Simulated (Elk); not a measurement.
# How the basis cutoff moves the magnetism of LiVS2, part 2 of 2

Aim: see how far moments and order energies of LiVS2 move with the basis cutoff, and what each rung costs.

Elk 11.2.3 (patched build); PBEsol with U = 4.10 eV, J = 0.90 eV on V d; all-electron APW+lo, Dirac cores, scalar-relativistic bands.

So far, largest spin moment in the muffin-tin sphere (μB): step 2 (rung 1 (rgkmax 4.5), start ferro +) 1.75; step 3 (rgkmax 5.5, gmaxvr 12 1/bohr) 1.78.

### 4. Rung 3 (rgkmax 6.5), start ferro +

File elk.in:

```
tasks
  0

xctype
  22

rgkmax
  6.5

nempty
  14

swidth
  0.003

reducebf
  0.6

epsengy
  1e-05

maxscl
  100

lmaxi
  2

gmaxvr
  12.0

spinpol
  .true.

sppath
  './'

avec
  6.38784121907 0.00000000000 0.00000000000
  -3.19392060954 5.53203277103 0.00000000000
  0.00000000000 0.00000000000 11.59932792557

atoms
  3
  'Li.in'
  1
  0.0000000000 0.0000000000 0.5000000000   0.000000 0.000000 0.000000
  'V.in'
  1
  0.0000000000 0.0000000000 0.0000000000   0.000000 0.000000 -0.200000
  'S.in'
  2
  0.3333333333 0.6666666667 0.2350000000   0.000000 0.000000 0.000000
  0.6666666667 0.3333333333 0.7650000000   0.000000 0.000000 0.000000

ngridk
  6 6 6

dft+u
  1 1
  2 2 0.150672 0.033074
```

Run with:

```sh
$ OMP_NUM_THREADS=2 elk
```

Numbers of over 12 decimals in the logs are rounded to 6 here.

What it wrote:

```text
Warning(gndstate): forces or DFT+U at lmaxo under 8 : 6
  [figures from our tests cut]: type lmaxo 8 and lmaxapw 10

--- INFO.OUT ---
┌─────────────────────────┐
│ Elk code version 11.2.3 │
└─────────────────────────┘

All units are atomic (Hartree, Bohr, etc.)

┌─────────────────────────────────────────────────┐
│ Ground-state run starting from atomic densities │
└─────────────────────────────────────────────────┘

Lattice vectors :
   6.387841219       0.000000000       0.000000000
  -3.193920610       5.532032771       0.000000000
[...]
error                       :   0.9584127261E-03

Moments :
 interstitial                :   0.2008322432
 muffin-tins
  species : 1 (Li)
   atom 1                    :   0.2421013046E-02
  species : 2 (V)
   atom 1                    :    1.792429326
  species : 3 (S)
   atom 1                    :   0.2410278470E-02
   atom 2                    :   0.2410278470E-02
 total in muffin-tins        :    1.799670896
 total moment                :    2.000503140

┌──────────────────────────────┐
│ Self-consistent loop stopped │
└──────────────────────────────┘

Warning : forces or DFT+U at lmaxo under 8 : 6

Wrote STATE.OUT

[key lines of the parts left out:]
total energy                :     -1752.9984642086
```

Run time: 6.2 min. Hardware: 2 threads of Intel Xeon Platinum 8375C at 2.90GHz (Ice Lake), shared host; peak memory 0.18 GiB.

Numbers from this step:

| Item | Value |
| --- | --- |
| magnetization | 2.001 μB |
| final state | ferromagnetic |
| largest moment | 1.792 μB |

The largest moment moves by +0.01 μB from rung 2, at 1.1 times its CPU time.

### 5. Rung 4 (rgkmax 7.5), start ferro +

Edit elk.in of step 4 so:

```diff
@@ -7,3 +7,3 @@
 rgkmax
-  6.5
+  7.5
 
@@ -28,3 +28,3 @@
 gmaxvr
-  12.0
+  14.0
```

Run with:

```sh
$ OMP_NUM_THREADS=2 elk
```

What it wrote:

```text
Warning(gndstate): forces or DFT+U at lmaxo under 8 : 6
  [figures from our tests cut]: type lmaxo 8 and lmaxapw 10

--- INFO.OUT ---
┌─────────────────────────┐
│ Elk code version 11.2.3 │
└─────────────────────────┘

All units are atomic (Hartree, Bohr, etc.)

┌─────────────────────────────────────────────────┐
│ Ground-state run starting from atomic densities │
└─────────────────────────────────────────────────┘

Lattice vectors :
   6.387841219       0.000000000       0.000000000
  -3.193920610       5.532032771       0.000000000
[...]
error                       :   0.8575384403E-03

Moments :
 interstitial                :   0.1974063059
 muffin-tins
  species : 1 (Li)
   atom 1                    :   0.2442834274E-02
  species : 2 (V)
   atom 1                    :    1.794721785
  species : 3 (S)
   atom 1                    :   0.2986017325E-02
   atom 2                    :   0.2986017325E-02
 total in muffin-tins        :    1.803136654
 total moment                :    2.000542959

┌──────────────────────────────┐
│ Self-consistent loop stopped │
└──────────────────────────────┘

Warning : forces or DFT+U at lmaxo under 8 : 6

Wrote STATE.OUT

[key lines of the parts left out:]
total energy                :     -1753.0034864983
```

Wall time 6 min (2 threads); peak memory 0.19 GiB; 12 min of CPU time.

This step gave:

| Quantity | Value |
| --- | --- |
| magnetization | 2.001 μB |
| final state | ferromagnetic |
| largest moment | 1.795 μB |

The largest moment is that of rung 3, at 0.96 times its CPU time.

### 6. Rung 5 (rgkmax 8.5), start ferro +

Edit elk.in of step 5 so:

```diff
@@ -7,3 +7,3 @@
 rgkmax
-  7.5
+  8.5
 
@@ -28,3 +28,3 @@
 gmaxvr
-  14.0
+  16.0
```

Run with:

```sh
$ OMP_NUM_THREADS=2 elk
```

What it wrote:

```text
Warning(gndstate): forces or DFT+U at lmaxo under 8 : 6
  [figures from our tests cut]: type lmaxo 8 and lmaxapw 10

--- INFO.OUT ---
┌─────────────────────────┐
│ Elk code version 11.2.3 │
└─────────────────────────┘

All units are atomic (Hartree, Bohr, etc.)

┌─────────────────────────────────────────────────┐
│ Ground-state run starting from atomic densities │
└─────────────────────────────────────────────────┘

Lattice vectors :
   6.387841219       0.000000000       0.000000000
  -3.193920610       5.532032771       0.000000000
[...]
error                       :   0.8339338615E-03

Moments :
 interstitial                :   0.1966117297
 muffin-tins
  species : 1 (Li)
   atom 1                    :   0.2466212582E-02
  species : 2 (V)
   atom 1                    :    1.795163373
  species : 3 (S)
   atom 1                    :   0.3160874324E-02
   atom 2                    :   0.3160874324E-02
 total in muffin-tins        :    1.803951334
 total moment                :    2.000563063

┌──────────────────────────────┐
│ Self-consistent loop stopped │
└──────────────────────────────┘

Warning : forces or DFT+U at lmaxo under 8 : 6

Wrote STATE.OUT

[key lines of the parts left out:]
total energy                :     -1753.0043955523
```

Elapsed: 6.8 min, on 2 threads; peak memory 0.21 GiB; 13 min of CPU time.

Numbers from this step:

```
magnetization  : 2.001 μB
final state    : ferromagnetic
largest moment : 1.795 μB
```

The largest moment is that of rung 4, at 1.1 times its CPU time.

### 7. Side by side

Ladder, by row:

| rung | rgkmax | state from the first start | moment, first (μB) | CPU time (s) |
| --- | --- | --- | --- | --- |
| 1 | 4.5 | ferromagnetic | 1.754 | 735 |
| 2 | 5.5 | ferromagnetic | 1.783 | 659.9 |
| 3 | 6.5 | ferromagnetic | 1.792 | 724.1 |
| 4 | 7.5 | ferromagnetic | 1.795 | 693.8 |
| 5 | 8.5 | ferromagnetic | 1.795 | 786.5 |

### 8. Results

| Property | Result |
| --- | --- |
| range of the moment in the table, first start | 1.75 to 1.80 μB |
| range of CPU time | 11 min to 13 min |
| first rung from which all stay within 0.03 μB of the last | 2 |

What this shows: From rung 2 on the result stays within 0.012 μB of the last rung, inside the margin of 0.03 μB set for it, at 84 % of the last rung's cost. Only the parallel start was run, so no other order was compared. With a GGA and lmaxo under 10 this build's totals carry angular errors that reach some ten meV an atom in oxides, so smaller differences are in doubt. Under a U a part-filled d shell can order its orbitals; no such lower state was searched for, and the cell's symmetry can forbid it.

[Logs and program files are shortened in this print: banners, set-up blocks, solver, clock and traceback lines can be left out without a mark of their own.]

[Logs are printed without paths, hosts, clocks, repeated set-up lines and the standing remarks that a program may print on its own settings, such as how far it seeks lower states.]

[Hosts, paths, dates, database ids (printed as entryN), source tags and the programs' standing remarks are cut or masked in the printed files.]

[Where a cell is said to come from a database of computed structures, the database is the Materials Project.]
